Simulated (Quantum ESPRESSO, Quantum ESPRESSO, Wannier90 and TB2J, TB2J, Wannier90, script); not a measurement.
## NaTiS2: a test of exchange couplings that could not be completed

Aim: exchange couplings of NaTiS2 from a Wannier model, and a test of them on the energies of other orders.

Calculated with Quantum ESPRESSO, Wannier90 and TB2J; PBE, plane waves, collinear spins.

This is a report of a sequence of runs, with most program output left out.

## 1. The structure

Symmetry: R-3m, No. 166, trigonal system. The conventional cell has a = 3.469 Å, b = 3.469 Å, c = 20.580 Å, α = 90.00°, β = 90.00°, γ = 120.00°. Nearest to Na lie 6 S at 2.98 Å. Ti has 6 S at 2.35 Å nearest. S has 3 Ti at 2.35 Å and 3 Na at 2.98 Å nearest. Farther neighbours and most contacts between anions are not listed.

The cell is taken from the Crystallography Open Database. 

## 2. Self-consistent run

Isotropic couplings come from the two spin channels of a collinear state, so this run has no spin–orbit coupling. It also sets the energy scale for the windows.

Starting order: parallel moments.

Input file scf.in:

```
&control
  calculation = 'scf', prefix = 'w', outdir = './tmp', pseudo_dir = './pseudo'
/
&system
  ibrav = 0, nat = 4, ntyp = 3
  ecutwfc = 66
  occupations = 'smearing', smearing = 'fd', degauss = 0.003675
  nbnd = 25
  nspin = 2
  starting_magnetization(2) = 0.125
/
&electrons
  conv_thr = 1e-09, mixing_beta = 0.4, mixing_mode = 'plain', electron_maxstep = 100
/
CELL_PARAMETERS angstrom
 1.73450000 1.00141404 6.86000000
 -1.73450000 1.00141404 6.86000000
 0.00000000 -2.00282808 6.86000000
ATOMIC_SPECIES
 Na 1.0 Na.upf
 Ti 1.0 Ti.upf
 S 1.0 S.upf
ATOMIC_POSITIONS crystal
 Na 0.50000000 0.50000000 0.50000000
 Ti 0.00000000 0.00000000 0.00000000
 S 0.27400000 0.27400000 0.27400000
 S 0.72600000 0.72600000 0.72600000
K_POINTS automatic
 6 6 6 0 0 0
```

Run with:

```
$ OMP_NUM_THREADS=1 mpirun -n 4 pw.x -nk 4 -in scf.in > scf.out
```

Wall time 2.7 min (4 MPI ranks of Arm Neoverse V1, shared host).

Numbers from this step:

| Quantity | Value |
| --- | --- |
| Fermi energy | 9.121 eV |
| magnetization | 0.64 μB |
| absolute magnetization | 0.68 μB |

Spin moment in the sphere by atom:

| atom | spin moment in the sphere (μB) |
| --- | --- |
| Na1 | 0.006 |
| Ti2 | 0.422 |
| S3 | 0.002 |
| S4 | 0.002 |

The run ends ferromagnetic, in the typed pattern.

## 3. Non-self-consistent run

This interface needs every point of a uniform mesh, without symmetry, and many empty states for the outer window.

Input file nscf.in:

```
&control
  calculation = 'nscf', prefix = 'w', outdir = './tmp', pseudo_dir = './pseudo', verbosity = 'low'
/
&system
  ibrav = 0, nat = 4, ntyp = 3
  ecutwfc = 66
  occupations = 'smearing', smearing = 'fd', degauss = 0.003675
  nbnd = 31
  nspin = 2
  starting_magnetization(2) = 0.125
  nosym = .true., noinv = .true.
/
&electrons
  conv_thr = 1e-09, mixing_beta = 0.4, mixing_mode = 'plain', electron_maxstep = 100, diago_full_acc = .true.
/
CELL_PARAMETERS angstrom
 1.73450000 1.00141404 6.86000000
 -1.73450000 1.00141404 6.86000000
 0.00000000 -2.00282808 6.86000000
ATOMIC_SPECIES
 Na 1.0 Na.upf
 Ti 1.0 Ti.upf
 S 1.0 S.upf
ATOMIC_POSITIONS crystal
 Na 0.50000000 0.50000000 0.50000000
 Ti 0.00000000 0.00000000 0.00000000
 S 0.27400000 0.27400000 0.27400000
 S 0.72600000 0.72600000 0.72600000
K_POINTS crystal
64
 0.0000000000 0.0000000000 0.0000000000 0.01562500
 0.0000000000 0.0000000000 0.2500000000 0.01562500
 0.0000000000 0.0000000000 0.5000000000 0.01562500
 ... (the rest of the uniform mesh)
```

Run with:

```
$ OMP_NUM_THREADS=1 mpirun -n 4 pw.x -nk 4 -in nscf.in > nscf.out
```

The job ended after 4.1 min (4 MPI ranks; 16 min of CPU time).

## 4. The interface to Wannier90, spin up

Overlaps and projections are written for Wannier90; the same call with spin_component = 'down' serves the other channel.

Input file pw2wan.in:

```
&inputpp
  outdir = './tmp', prefix = 'w', seedname = 'w_up'
  write_mmn = .true., write_amn = .true., spin_component = 'up'
/
```

Run with:

```
$ OMP_NUM_THREADS=1 mpirun -n 4 pw2wannier90.x -in pw2wan.in > pw2wannier90_up.out
```

Elapsed: 20 s, on 4 MPI ranks; 81 s of CPU time.

## 5. Wannier90, spin up

The subspace is chosen for smoothness across the zone with the frozen states kept; with no localisation steps the functions are the projections of the trial orbitals on that subspace.

Input file w_up.win:

```
num_wann = 14
num_bands = 23
exclude_bands = 1-8
dis_win_max = 19.65
dis_froz_max = 11.12
dis_num_iter = 200
dis_conv_tol = 1e-7
dis_mix_ratio = 0.8
num_iter = 0
conv_tol = 1e-6
conv_window = 4
num_print_cycles = 50
guiding_centres = true
write_hr = true
write_xyz = true
begin projections
f=0.000000,0.000000,0.000000:s;d
f=0.274000,0.274000,0.274000:s;p
f=0.726000,0.726000,0.726000:s;p
end projections
begin unit_cell_cart
ang
 1.73450000 1.00141404 6.86000000
 -1.73450000 1.00141404 6.86000000
 0.00000000 -2.00282808 6.86000000
end unit_cell_cart
begin atoms_frac
Na 0.50000000 0.50000000 0.50000000
Ti 0.00000000 0.00000000 0.00000000
S 0.27400000 0.27400000 0.27400000
S 0.72600000 0.72600000 0.72600000
end atoms_frac
mp_grid = 4 4 4
begin kpoints
 0.0000000000 0.0000000000 0.0000000000
 0.0000000000 0.0000000000 0.2500000000
 0.0000000000 0.0000000000 0.5000000000
 ... (the rest of the uniform mesh)
end kpoints
```

Run with:

```
$ OMP_NUM_THREADS=1 mpirun -n 4 wannier90.x w_up > wannier90_up.out
```

Read from the output:

| Property | Result |
| --- | --- |
| gauge-invariant spread | 15.52 Å² |
| diagonal spread | 29.10 Å² |
| off-diagonal spread | 10.32 Å² |
| total spread | 54.93 Å² |

Interpolated by postw90 (geninterp) along a path through the zone, the model misses the run's bands near the Fermi energy by 47 meV r.m.s. (347 meV at most).

## 6. Wannier90, spin down

w_dn.win is the same file as w_up.win; the overlaps are those of the other spin channel.

Run with:

```
$ OMP_NUM_THREADS=1 mpirun -n 4 wannier90.x w_dn > wannier90_dn.out
```

Wannier90's subspace iteration was stopped at its cap, which is common practice; the check of the interpolation is the first test of the model.

This step gave:

```
gauge-invariant spread : 15.33 Å²
diagonal spread        : 31.17 Å²
off-diagonal spread    : 10.19 Å²
total spread           : 56.70 Å²
```

Interpolated by postw90 (geninterp) along a path through the zone, the model misses the run's bands near the Fermi energy by 68 meV r.m.s. (305 meV at most).

## 7. Couplings by TB2J

Run with:

```
$ OMP_NUM_THREADS=1 wann2J.py --posfile POSCAR --efermi 9.1212 --kmesh 9 9 9 --elements Ti --prefix_up w_up --prefix_down w_dn --emin -16.4 --nz 60 --rcut 8 --np 1 --output_path TB2J_results > tb2j.out
```

The first shells as TB2J gives them (meV; mean, least and largest), not tested:

| pair | distance (Å) | pairs | mean | least | largest |
| --- | --- | --- | --- | --- | --- |
| Ti-Ti | 3.469 | 6 | 4.69 | 4.48 | 4.79 |
| Ti-Ti | 6.008 | 6 | -0.680 | -0.684 | -0.671 |
| Ti-Ti | 6.938 | 6 | -0.490 | -0.576 | -0.448 |
| Ti-Ti | 7.146 | 6 | -0.00197 | -0.0084 | 0.0109 |

## 8. Order ferro +

Input file order.in:

```
&control
  calculation = 'scf', prefix = 'w', outdir = './tmp', pseudo_dir = './pseudo'
/
&system
  ibrav = 0, nat = 4, ntyp = 3
  ecutwfc = 66
  occupations = 'smearing', smearing = 'fd', degauss = 0.003675
  nspin = 2
  starting_magnetization(2) = 0.125
/
&electrons
  conv_thr = 1e-07, mixing_beta = 0.25, mixing_mode = 'local-TF', electron_maxstep = 100
/
CELL_PARAMETERS angstrom
 1.73450000 1.00141404 6.86000000
 -1.73450000 1.00141404 6.86000000
 0.00000000 -2.00282808 6.86000000
ATOMIC_SPECIES
 Na 1.0 Na.upf
 Ti 1.0 Ti.upf
 S 1.0 S.upf
ATOMIC_POSITIONS crystal
 Na 0.50000000 0.50000000 0.50000000
 Ti 0.00000000 0.00000000 0.00000000
 S 0.27400000 0.27400000 0.27400000
 S 0.72600000 0.72600000 0.72600000
K_POINTS automatic
 10 10 10 0 0 0
```

Run with:

```
$ OMP_NUM_THREADS=1 mpirun -n 4 pw.x -nk 4 -in order.in > order.out
```

Run time: 7.6 min. Hardware: 4 MPI ranks.

The run ends ferromagnetic, with a largest moment of 0.51 μB and 0.002 eV an atom from the first run.

## 9. Order antiferro q=(0,0,1/2) +−

Input file order.in:

```
&control
  calculation = 'scf', prefix = 'w', outdir = './tmp', pseudo_dir = './pseudo'
/
&system
  ibrav = 0, nat = 8, ntyp = 4
  ecutwfc = 66
  occupations = 'smearing', smearing = 'fd', degauss = 0.003675
  nspin = 2
  starting_magnetization(2) = 0.125
  starting_magnetization(3) = -0.125
/
&electrons
  conv_thr = 1e-07, mixing_beta = 0.25, mixing_mode = 'local-TF', electron_maxstep = 100
/
CELL_PARAMETERS angstrom
 1.73450000 1.00141404 6.86000000
 -1.73450000 1.00141404 6.86000000
 0.00000000 -4.00565617 13.72000000
ATOMIC_SPECIES
 Na 1.0 Na.upf
 Ti1 1.0 Ti.upf
 Ti2 1.0 Ti.upf
 S 1.0 S.upf
ATOMIC_POSITIONS crystal
 Na 0.50000000 0.50000000 0.25000000
 Na 0.50000000 0.50000000 0.75000000
 Ti1 0.00000000 0.00000000 0.00000000
 Ti2 0.00000000 0.00000000 0.50000000
 S 0.27400000 0.27400000 0.13700000
 S 0.27400000 0.27400000 0.63700000
 S 0.72600000 0.72600000 0.36300000
 S 0.72600000 0.72600000 0.86300000
K_POINTS automatic
 10 10 5 0 0 0
```

Wall time 45 min (4 MPI ranks).

The run was cut off at its time limit.

## 10. Outcome

```yaml
test_of_the_couplings: not completed
```

**Reading.** The Wannier model misses the run's bands near the Fermi energy by more than the limits of 50 meV r.m.s. or 400 meV, so its couplings aren't tested.

[Logs and program files are shortened in this print: banners, set-up blocks, solver, clock and traceback lines can be left out without a mark of their own.]

[Logs are printed without paths, hosts, clocks, repeated set-up lines and the standing remarks that a program may print on its own settings, such as how far it seeks lower states.]

[Hosts, paths, dates, database ids (printed as entryN), source tags and the programs' standing remarks are cut or masked in the printed files.]

[Where a cell is said to come from a database of computed structures, the database is the Materials Project.]

[Lattice constants of own cells that a recipe calls measured were typed without a cited source.]

[This study's Quantum ESPRESSO runs used version 7.5.]
